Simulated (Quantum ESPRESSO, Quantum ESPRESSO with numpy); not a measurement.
# Strain and the band edges of NaCoO2, part 3 of 3

What does a small strain do to the gap and valleys of NaCoO2? The cell was relaxed beforehand at this level; its volume lies 12.7 % under that of the starting entry.

Quantum ESPRESSO 7.5; DFT PBEsol, scalar-relativistic, plane waves, PseudoDojo stringent norm-conserving pseudopotentials.

So far. Step 2 (Ground state): At this level the gap is 0.89 eV on the k-mesh of the self-consistent run, which can miss the band edges. Step 3 (Curvature at the band edges): The refined gap is 0.769 eV, 118 meV under the value on the ground-state mesh, which misses an extremum.

## Step 15: Strained cell: along z, -1 %

bands.in reads:

```
&CONTROL
  verbosity = 'high'
  calculation   = 'bands'
  prefix        = 'x'
  outdir        = './tmp'
  pseudo_dir    = './pseudo'
/
&SYSTEM
  nbnd = 26
  ibrav       = 0
  nat         = 4
  ntyp        = 3
  ecutwfc     = 104.0
  occupations = 'fixed'
/
&ELECTRONS
  diago_full_acc = .true.
  diago_thr_init = 1.0d-9
  conv_thr         = 1.0d-10
  mixing_beta      = 0.7
  electron_maxstep = 100
/
ATOMIC_SPECIES
 Na     22.9898  Na.upf
 Co     58.9332  Co.upf
 O      15.9990  O.upf
CELL_PARAMETERS angstrom
     2.860070020    0.000000000    0.000000000
    -1.430035010    2.476893293    0.000000000
     0.000000000    0.000000000    5.270406675
ATOMIC_POSITIONS crystal
 Na     0.000000000   0.000000000   0.500000000
 Co     0.000000000   0.000000000   0.000000000
 O      0.333333333   0.666666667   0.185570200
 O      0.666666667   0.333333333   0.814429800
K_POINTS crystal
 6
  -0.266062565  0.266062565 -0.331927312 1
   0.000000000 -0.266062565 -0.331927312 1
  -0.266062565  0.000000000  0.331927312 1
  -0.185021868  0.185021868 -0.438477717 1
   0.000000000 -0.185021868 -0.438477717 1
  -0.185021868  0.000000000  0.438477717 1
```

Launch:

```sh
OMP_NUM_THREADS=1 mpirun -n 4 pw.x -nk 4 -in bands.in > bands.out
```

Log:

```text
[banner, memory and clock lines left out]
Program PWSCF v.7.5

     Atomic positions and unit cell read from directory:
     ./tmp/x.save/

     Message from routine setup:
     using ibrav=0 with symmetry is DISCOURAGED, use correct ibrav instead

     G-vector sticks info

     bravais-lattice index     =            0
     lattice parameter (alat)  =       5.4047  a.u.
     unit-cell volume          =     251.9560 (a.u.)^3
     number of atoms/cell      =            4
     number of atomic types    =            3
     number of electrons       =        38.00
[...]
k = 0.0000-0.3072-0.1801 (  4509 PWs)   bands (ev):

[...]
23.3124  25.2539

          k =-0.2661-0.1536 0.1801 (  4509 PWs)   bands (ev):

[...]
23.3124  25.2539

          k =-0.1850 0.1068-0.2379 (  4507 PWs)   bands (ev):

[...]
24.3204  26.5398

     [... levels at further points cut ...]
          k =-0.1850-0.1068 0.2379 (  4507 PWs)   bands (ev):

[...]
-8.4504  -7.2176   4.8590   5.2013   5.7973   7.0548   8.0079   8.1227
    10.2035  10.5865  11.1687  12.2243  12.9680  16.7953  19.3983  21.6283
    24.3204  26.5398

     XML data file, pseudopotentials, collected wavefunctions
```

It took 2.5 s on 4 MPI ranks of Arm Neoverse V1, shared host; peak memory 0.17 GiB; 9.8 s of CPU time.

From the highest filled level of the list; bands 1 to 19 are filled. Levels at the listed points:

```
     k1       k2       k3  band 17 (eV)  band 18 (eV)  band 19 (eV)  band 20 (eV)  band 21 (eV)  band 22 (eV)
-0.2661   0.2661  -0.3319       -0.9833       -0.4292       -0.0527         0.785         1.737         6.056
      0  -0.2661  -0.3319       -0.9833       -0.4292       -0.0527         0.785         1.737         6.056
-0.2661        0   0.3319       -0.9833       -0.4292       -0.0527         0.785         1.737         6.056
 -0.185    0.185  -0.4385       -0.9652       -0.5823             0         1.056         1.799         5.627
      0   -0.185  -0.4385       -0.9652       -0.5823             0         1.056         1.799         5.627
 -0.185        0   0.4385       -0.9652       -0.5823             0         1.056         1.799         5.627
```

## Step 16: Deformation potentials

Levels of different cells share no zero. Differences between bands need none; single edges are taken against the potential at the nuclei and a deep semicore band.

This step: DFT PBEsol, scalar-relativistic, plane waves, PseudoDojo stringent norm-conserving pseudopotentials (Quantum ESPRESSO with numpy post-processing).

This step gave:

| Quantity | Value |
| --- | --- |
| modulus for uniform scaling (Voigt) | 147 GPa |
| conduction volume potential | -2.396 eV, from the deepest semicore band |
| valence volume potential | -0.51 eV, from the deepest semicore band |
| longitudinal constants | 311, 311, 281 GPa, along x, y and z of the run's Cartesian frame, ions relaxed |
| effective acoustic potentials | 2.51, 0.58 eV, electrons and holes, as the scattering model takes them: the volume part, with a shear part where a uniaxial potential or b and d were obtained; below cubic symmetry the r.m.s. over the strain directions that were run, each counted once |
| bulk modulus | 145.3 GPa |
| volume deformation potential of the gap | -1.887 eV, dE_gap/dlnV |
| pressure coefficient of the gap | 12.8 meV/GPa |

Central differences at +-0.01; hydro per unit volume strain; mean over a degenerate set; potential at the nuclei: smooth potential under a Gaussian of 0.2 Å, mean over atoms; neither reference gives absolute potentials. Deformation, by row:

```
strain        band          point  kx (Å⁻¹)  ky (Å⁻¹)  kz (Å⁻¹)  dE/d(strain), from the electrostatic potential at the nuclei (eV)  the same from the deepest semicore band (eV)  lowest branch less the mean (eV)  highest branch less the mean (eV)
 hydro  conduction  (0,0.27,0.33)    -0.585     0.337    -0.392                                                             -1.722                                        -2.396                                 -                                  -
 hydro     valence  (0,0.18,0.44)    -0.406     0.235    -0.518                                                              0.165                                         -0.51                                 -                                  -
    xx  conduction  (0,0.27,0.33)    -0.585     0.337    -0.392                                                             -3.665                                        -3.214                                 -                                  -
    xx  conduction  (0,0.27,0.33)         0    -0.675    -0.392                                                             -1.219                                        -0.768                                 -                                  -
    xx     valence  (0,0.18,0.44)    -0.406     0.235    -0.518                                                             -0.903                                        -0.452                                 -                                  -
    xx     valence  (0,0.18,0.44)         0    -0.469    -0.518                                                             -0.697                                        -0.246                                 -                                  -
    zz  conduction  (0,0.27,0.33)    -0.585     0.337    -0.392                                                              0.624                                        -2.347                                 -                                  -
    zz     valence  (0,0.18,0.44)    -0.406     0.235    -0.518                                                              2.255                                        -0.716                                 -                                  -
```

One per cent more volume, by uniform scaling, moves the gap of 0.77 eV by -19 meV.

## Step 17: What came out

```json
{
  "modulus for uniform scaling (Voigt)": "147 GPa",
  "conduction volume potential": "-2.396 eV, from the deepest semicore band",
  "valence volume potential": "-0.51 eV, from the deepest semicore band",
  "longitudinal constants": "311, 311, 281 GPa, along x, y and z of the run's Cartesian frame, ions relaxed",
  "effective acoustic potentials": "2.51, 0.58 eV, electrons and holes, as the scattering model takes them: the volume part, with a shear part where a uniaxial potential or b and d were obtained; below cubic symmetry the r.m.s. over the strain directions that were run, each counted once",
  "bulk modulus": "145.3 GPa",
  "volume deformation potential of the gap": "-1.887 eV, dE_gap/dlnV",
  "pressure coefficient of the gap": "12.8 meV/GPa"
}
```

In words: The gap changes by -1.89 eV per unit of uniform volume strain, and by 13 meV per GPa of hydrostatic pressure. Uniform shrinking of the cell opens the gap. Differences between bands need no reference. Shifts of a single edge depend on the reference, and neither one used here is absolute. The run has no spin, although the cell holds d or f elements that can carry moments. A valley off the symmetry points is so flat that its masses mean little at room temperature.

[Launcher and loader lines and one remark on files are left out of these logs.]

[Logs are printed without paths, hosts, clocks, repeated set-up lines and the standing remarks that a program may print on its own settings, such as how far it seeks lower states.]

[Hosts, paths, dates, database ids (printed as entryN), source tags and the programs' standing remarks are cut or masked in the printed files.]
